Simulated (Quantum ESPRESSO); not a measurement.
## CaC2: band edges, effective masses and transport

How do electrons and holes move in CaC2? Find the band edges, their curvature and the transport coefficients against doping.

Main program and level: Quantum ESPRESSO 7.5; DFT PBEsol, scalar-relativistic, plane waves, PseudoDojo stringent norm-conserving pseudopotentials.

## Step 1: Set-up

Symmetry: Immm, No. 71, orthorhombic system. Conventional cell: a = 3.790 Å, b = 4.887 Å, c = 5.360 Å, α = 90.00°, β = 90.00°, γ = 90.00°. Nearest to Ca lie 8 C at 2.62 to 2.75 Å. Nearest to C lie 1 C at 1.26 Å and 4 Ca at 2.62 to 2.75 Å. Farther neighbours are not listed.

Coordinates:

```cif
data_structure
_symmetry_space_group_name_H-M 'Immm'
_symmetry_Int_Tables_number 71
_cell_length_a 3.7898
_cell_length_b 4.8865
_cell_length_c 5.3603
_cell_angle_alpha 90.000
_cell_angle_beta 90.000
_cell_angle_gamma 90.000
_cell_volume 99.27
loop_
_atom_site_label
_atom_site_type_symbol
_atom_site_symmetry_multiplicity
_atom_site_Wyckoff_symbol
_atom_site_fract_x
_atom_site_fract_y
_atom_site_fract_z
_atom_site_occupancy
Ca1 Ca 2 a 0.00000 0.00000 0.00000 1
C1 C 4 h 0.00000 0.87124 0.50000 1
```

## Step 2: A first look on a coarse mesh

A coarse mesh with broad smearing shows cheaply whether there is a gap and how far the cell is from rest. The later settings follow from it.

Input file probe.in:

```
&CONTROL
  calculation = 'scf'
  prefix      = 'x'
  outdir      = './tmp'
  pseudo_dir  = './pseudo'
  tprnfor     = .true.
  tstress     = .true.
  verbosity   = 'high'
/
&SYSTEM
  ibrav       = 0
  nat         = 3
  ntyp        = 2
  ecutwfc     = 82.0
  occupations = 'smearing'
  smearing    = 'gaussian'
  degauss     = 0.01
/
&ELECTRONS
  conv_thr         = 1.0d-07
  mixing_beta      = 0.7
  electron_maxstep = 100
/
ATOMIC_SPECIES
 Ca     40.0780  Ca.upf
 C      12.0110  C.upf
CELL_PARAMETERS angstrom
    -1.894877000    2.443261000    2.680131000
     1.894877000   -2.443261000    2.680131000
     1.894877000    2.443261000   -2.680131000
ATOMIC_POSITIONS crystal
 Ca     0.000000000   0.000000000   0.000000000
 C      0.371239000   0.500000000   0.871239000
 C      0.628761000   0.500000000   0.128761000
K_POINTS automatic
 6 6 6 0 0 0
```

Launch:

```console
> OMP_NUM_THREADS=1 mpirun -n 4 pw.x -nk 4 -in probe.in > probe.out
```

What it wrote:

```text
Program PWSCF v.7.5

     This program is part of the open-source Quantum ESPRESSO suite
     for quantum simulation of materials; please cite
         "P. Giannozzi et al., J. Phys.:Condens. Matter 21 395502 (2009);
         "P. Giannozzi et al., J. Phys.:Condens. Matter 29 465901 (2017);
         "P. Giannozzi et al., J. Chem. Phys. 152 154105 (2020);
     in publications or presentations arising from this work. More details at

     Message from routine setup:
     using ibrav=0 with symmetry is DISCOURAGED, use correct ibrav instead

     G-vector sticks info
     --------------------
     sticks:   dense  smooth     PW     G-vecs:    dense   smooth      PW
     Sum        1549    1549    499                33695    33695    6253

     Using Slab Decomposition

     bravais-lattice index     =            0
     lattice parameter (alat)  =       7.7325  a.u.
     unit-cell volume          =     334.9373 (a.u.)^3
     number of atoms/cell      =            3
     number of atomic types    =            2
     number of electrons       =        18.00
     number of Kohn-Sham states=           13
     kinetic-energy cutoff     =      82.0000  Ry
     charge density cutoff     =     328.0000  Ry
     scf convergence threshold =      1.0E-07
     mixing beta               =       0.7000
     number of iterations used =            8  plain     mixing
     Exchange-correlation= PBESOL
                           (   1   4  10   8   0   0   0)

     celldm(1)=   7.732464  celldm(2)=   0.000000  celldm(3)=   0.000000
     celldm(4)=   0.000000  celldm(5)=   0.000000  celldm(6)=   0.000000

     crystal axes: (cart. coord. in units of alat)
               a(1) = (  -0.463086   0.597105   0.654993 )
               a(2) = (   0.463086  -0.597105   0.654993 )
               a(3) = (   0.463086   0.597105  -0.654993 )

     reciprocal axes: (cart. coord. in units 2 pi/alat)
               b(1) = (  0.000000  0.837373  0.763366 )
               b(2) = (  1.079712 -0.000000  0.763366 )
               b(3) = (  1.079712  0.837373  0.000000 )

     PseudoPot. # 1 for Ca read from file:
     ./pseudo/Ca.upf
     Pseudo is Norm-conserving + core correction, Zval = 10.0
     Using radial grid of 1746 points,  6 beta functions with:
                l(1) =   0
                l(2) =   0
                l(3) =   1
                l(4) =   1
                l(5) =   2
                l(6) =   2

     PseudoPot. # 2 for C  read from file:
     ./pseudo/C.upf
     Pseudo is Norm-conserving + core correction, Zval =  4.0
     Using radial grid of 1248 points,  4 beta functions with:
                l(1) =   0
                l(2) =   0
                l(3) =   1
                l(4) =   1

     atomic species   valence    mass     pseudopotential
     Ca               10.00    40.07800     Ca( 1.00)
     C                 4.00    12.01100     C ( 1.00)

      8 Sym. Ops., with inversion, found

                                    s                        frac. trans.

      isym =  1     identity

 cryst.   s( 1) = (     1          0          0      )
                  (     0          1          0      )
                  (     0          0          1      )

 cart.    s( 1) = (  1.0000000 -0.0000000  0.0000000 )
                  ( -0.0000000  1.0000000  0.0000000 )
                  (  0.0000000  0.0000000  1.0000000 )

      isym =  2     180 deg rotation - cart. axis [0,0,1]

 cryst.   s( 2) = (     0          1          0      )
                  (     1          0          0      )
                  (    -1         -1         -1      )

 cart.    s( 2) = ( -1.0000000  0.0000000  0.0000000 )
                  (  0.0000000 -1.0000000  0.0000000 )
                  ( -0.0000000 -0.0000000  1.0000000 )

      isym =  3     180 deg rotation - cart. axis [0,1,0]

 cryst.   s( 3) = (     0          0          1      )
                  (    -1         -1         -1      )
                  (     1          0          0      )

 cart.    s( 3) = ( -1.0000000 -0.0000000 -0.0000000 )
                  (  0.0000000  1.0000000 -0.0000000 )
                  ( -0.0000000  0.0000000 -1.0000000 )

      isym =  4     180 deg rotation - cart. axis [1,0,0]

 cryst.   s( 4) = (    -1         -1         -1      )
                  (     0          0          1      )
                  (     0          1          0      )

 cart.    s( 4) = (  1.0000000  0.0000000 -0.0000000 )
                  ( -0.0000000 -1.0000000 -0.0000000 )
                  (  0.0000000 -0.0000000 -1.0000000 )

      isym =  5     inversion

 cryst.   s( 5) = (    -1          0          0      )
[...]
cart.    s( 5) = ( -1.0000000  0.0000000 -0.0000000 )
[...]
isym =  6     inv. 180 deg rotation - cart. axis [0,0,1]

 cryst.   s( 6) = (     0         -1          0      )
[...]
cart.    s( 6) = (  1.0000000 -0.0000000 -0.0000000 )
[...]
isym =  7     inv. 180 deg rotation - cart. axis [0,1,0]

 cryst.   s( 7) = (     0          0         -1      )
                  (     1          1          1      )
                  (    -1          0          0      )

 cart.    s( 7) = (  1.0000000  0.0000000  0.0000000 )
                  ( -0.0000000 -1.0000000  0.0000000 )
                  (  0.0000000 -0.0000000  1.0000000 )

      isym =  8     inv. 180 deg rotation - cart. axis [1,0,0]

 cryst.   s( 8) = (     1          1          1      )
                  (     0          0         -1      )
                  (     0         -1          0      )

 cart.    s( 8) = ( -1.0000000 -0.0000000  0.0000000 )
                  (  0.0000000  1.0000000  0.0000000 )
                  ( -0.0000000  0.0000000  1.0000000 )

   Cartesian axes

     site n.     atom                  positions (alat units)
         1        Ca     tau(   1) = (   0.0000000   0.0000000   0.0000000  )
         2        C      tau(   2) = (   0.4630864   0.4433374  -0.0000000  )
         3        C      tau(   3) = (  -0.0000000   0.1537677   0.6549935  )

   Crystallographic axes

     site n.     atom                  positions (cryst. coord.)
         1        Ca     tau(   1) = (  0.0000000  0.0000000  0.0000000  )
         2        C      tau(   2) = (  0.3712390  0.5000000  0.8712390  )
         3        C      tau(   3) = (  0.6287610  0.5000000  0.1287610  )

     number of k points=    46  Gaussian smearing, width (Ry)=  0.0100
                       cart. coord. in units 2pi/alat
        k(    1) = (   0.0000000   0.0000000   0.0000000), wk =   0.0092593
[...]
k =-0.7198 0.0000-0.2545 (  4201 PWs)   bands (ev):

[...]
k =-0.0000 0.4187-0.1272 (  4203 PWs)   bands (ev):

[...]
k =-0.8998-0.2791-0.1272 (  4208 PWs)   bands (ev):

[...]
k =-0.7198-0.1396-0.1272 (  4200 PWs)   bands (ev):

[...]
k =-0.5399 0.0000-0.1272 (  4209 PWs)   bands (ev):

[...]
k = 0.0000 0.2791 0.0000 (  4215 PWs)   bands (ev):

[...]
k = 0.1800 0.4187 0.0000 (  4209 PWs)   bands (ev):

[...]
k =-0.7198-0.2791 0.0000 (  4200 PWs)   bands (ev):

[...]
k =-0.5399-0.1396 0.0000 (  4205 PWs)   bands (ev):

[...]
k =-0.3599 0.0000 0.0000 (  4192 PWs)   bands (ev):

[...]
occupation numbers
[...]
k =-0.0000-0.0000 0.5089 (  4208 PWs)   bands (ev):

[...]
occupation numbers
[...]
k =-1.0797-0.1396-0.1272 (  4213 PWs)   bands (ev):

[...]
occupation numbers
[...]
k =-0.8998-0.0000-0.1272 (  4225 PWs)   bands (ev):

[...]
occupation numbers
[...]
k =-0.0000 0.5582-0.0000 (  4191 PWs)   bands (ev):

   -34.2683 -15.4402 -15.4306 -15.2779  -7.8084   0.2177   2.2639   3.2004
     4.0170   8.9383   9.2998  10.1263  11.4722

     occupation numbers
     1.0000   1.0000   1.0000   1.0000   1.0000   1.0000   1.0000   1.0000
     1.0000   0.0000   0.0000   0.0000   0.0000

          k =-0.8998-0.1396-0.0000 (  4211 PWs)   bands (ev):

   -34.2649 -15.4393 -15.4358 -15.3157  -7.7748   0.5975   2.1595   2.8718
     3.5455   8.9968   9.5544   9.6876  11.7108

     occupation numbers
     1.0000   1.0000   1.0000   1.0000   1.0000   1.0000   1.0000   1.0000
     1.0000   0.0000   0.0000   0.0000   0.0000

          k =-0.7198-0.0000-0.0000 (  4208 PWs)   bands (ev):

   -34.2625 -15.4223 -15.4102 -15.3792  -7.7349   0.7549   2.1433   2.3872
     3.6355   9.4187   9.5504  10.1087  10.3872

     occupation numbers
     1.0000   1.0000   1.0000   1.0000   1.0000   1.0000   1.0000   1.0000
     1.0000   0.0000   0.0000   0.0000   0.0000

          k =-1.0797-0.8374-0.7634 (  4194 PWs)   bands (ev):

   -34.2654 -15.4535 -15.4468 -15.2877  -7.7957   0.7784   1.9832   3.1134
     3.3064   8.4923   9.0062  10.8433  11.8551

     occupation numbers
     1.0000   1.0000   1.0000   1.0000   1.0000   1.0000   1.0000   1.0000
     1.0000   0.0000   0.0000   0.0000   0.0000

     the Fermi energy is     5.5822 ev

!    total energy              =    -101.28814371 Ry
     estimated scf accuracy    <          1.3E-09 Ry
     smearing contrib. (-TS)   =      -0.00000000 Ry
     internal energy E=F+TS    =    -101.28814371 Ry

     The total energy is F=E-TS. E is the sum of the following terms:
     one-electron contribution =     -32.00046533 Ry
     hartree contribution      =      21.66618584 Ry
     xc contribution           =     -22.80943089 Ry
     ewald contribution        =     -68.14443333 Ry

     convergence has been achieved in   8 iterations

     Forces acting on atoms (cartesian axes, Ry/au):

     atom    1 type  1   force =     0.00000000    0.00000000    0.00000000
     atom    2 type  2   force =     0.00000000   -0.00593468   -0.00000000
     atom    3 type  2   force =    -0.00000000    0.00593468   -0.00000000
     The non-local contrib.  to forces
     atom    1 type  1   force =     0.00000000    0.00000000    0.00000000
     atom    2 type  2   force =     0.00000000    0.36750286   -0.00000000
     atom    3 type  2   force =     0.00000000   -0.36750286    0.00000000
     The ionic contribution  to forces
     atom    1 type  1   force =    -0.00000000    0.00000000   -0.00000000
     atom    2 type  2   force =     0.00000000   -3.78476159    0.00000000
     atom    3 type  2   force =    -0.00000000    3.78476159    0.00000000
     The local contribution  to forces
     atom    1 type  1   force =     0.00000000    0.00000000    0.00000000
     atom    2 type  2   force =     0.00000000    3.38845215    0.00000000
     atom    3 type  2   force =     0.00000000   -3.38845215   -0.00000000
     The core correction contribution to forces
     atom    1 type  1   force =    -0.00000000   -0.00000000   -0.00000000
     atom    2 type  2   force =     0.00000000    0.02288522   -0.00000000
     atom    3 type  2   force =     0.00000000   -0.02288522   -0.00000000
     The Hubbard contrib.    to forces
     atom    1 type  1   force =     0.00000000    0.00000000    0.00000000
     atom    2 type  2   force =     0.00000000    0.00000000    0.00000000
     atom    3 type  2   force =     0.00000000    0.00000000    0.00000000
     The SCF correction term to forces
     atom    1 type  1   force =     0.00000000    0.00000000    0.00000000
     atom    2 type  2   force =    -0.00000000   -0.00001332   -0.00000000
     atom    3 type  2   force =     0.00000000    0.00001332    0.00000000

     Total force =     0.008393     Total SCF correction =     0.000019

     Computing stress (Cartesian axis) and pressure

          total   stress  (Ry/bohr**3)                   (kbar)     P=      -22.41
  -0.00016030  -0.00000000   0.00000000          -23.58       -0.00        0.00
  -0.00000000  -0.00012156   0.00000000           -0.00      -17.88        0.00
   0.00000000   0.00000000  -0.00017526            0.00        0.00      -25.78

     kinetic stress (kbar)  12444.89     -0.00     -0.00
                               -0.00  12362.85     -0.00
                               -0.00     -0.00  12320.69

     local   stress (kbar)  -3177.37     -0.00     -0.00
                               -0.00  -9068.40     -0.00
                               -0.00     -0.00  -5902.39

     nonloc. stress (kbar)   3329.38      0.00     -0.00
                                0.00   3082.50     -0.00
                               -0.00     -0.00   3347.89

     hartree stress (kbar)   2424.96     -0.00      0.00
                               -0.00   3676.14      0.00
                                0.00      0.00   3414.72

     exc-cor stress (kbar)    -93.62     -0.00      0.00
                               -0.00    -85.52      0.00
                                0.00      0.00    -93.37

     corecor stress (kbar)  -2697.22     -0.00     -0.00
                               -0.00  -2727.38      0.00
                               -0.00      0.00  -2696.83

     ewald   stress (kbar) -12254.60     -0.00      0.00
                               -0.00  -7258.07      0.00
                                0.00      0.00 -10416.49

     hubbard stress (kbar)      0.00      0.00      0.00
                                0.00      0.00      0.00
                                0.00      0.00      0.00

     DFT-D   stress (kbar)      0.00      0.00      0.00
[...]
XDM     stress (kbar)      0.00      0.00      0.00
[...]
dft-nl  stress (kbar)      0.00      0.00      0.00
                                0.00      0.00      0.00
                                0.00      0.00      0.00

     TS-vdW  stress (kbar)      0.00      0.00      0.00
                                0.00      0.00      0.00
                                0.00      0.00      0.00

     MDB     stress (kbar)      0.00      0.00      0.00
                                0.00      0.00      0.00
                                0.00      0.00      0.00

     3D-RISM stress (kbar)      0.00      0.00      0.00
                                0.00      0.00      0.00
                                0.00      0.00      0.00

     Writing all to output data dir ./tmp/x.save/ :
     XML data file, charge density, pseudopotentials, collected wavefunctions

   JOB DONE.
```

The job ended after 15 s (4 MPI ranks of Arm Neoverse V1, shared host; peak memory 0.08 GiB; 58 s of CPU time).

Numbers from this step:

* free energy: -1378.0954 eV
* energy per atom: -459.3651 eV
* volume per atom: 16.54 Å³
* pressure: -2.241 GPa
* gap on the ground-state mesh: 2.343 eV

Force by atom:

```tsv
atom	x (eV/Å)	y (eV/Å)	z (eV/Å)	size
Ca1	0.000	0.000	0.000	0.000
C2	0.000	-0.153	0.000	0.153
C3	0.000	0.153	0.000	0.153
```

The cell starts stretched (-2.2 GPa), and the mesh shows a gap of 2.34 eV.

[end of part 1 of 6]

[Launcher and loader lines and one remark on files are left out of these logs.]

[Logs are printed without paths, hosts, clocks, repeated set-up lines and the standing remarks that a program may print on its own settings, such as how far it seeks lower states.]

[Hosts, paths, dates, database ids (printed as entryN), source tags and the programs' standing remarks are cut or masked in the printed files.]
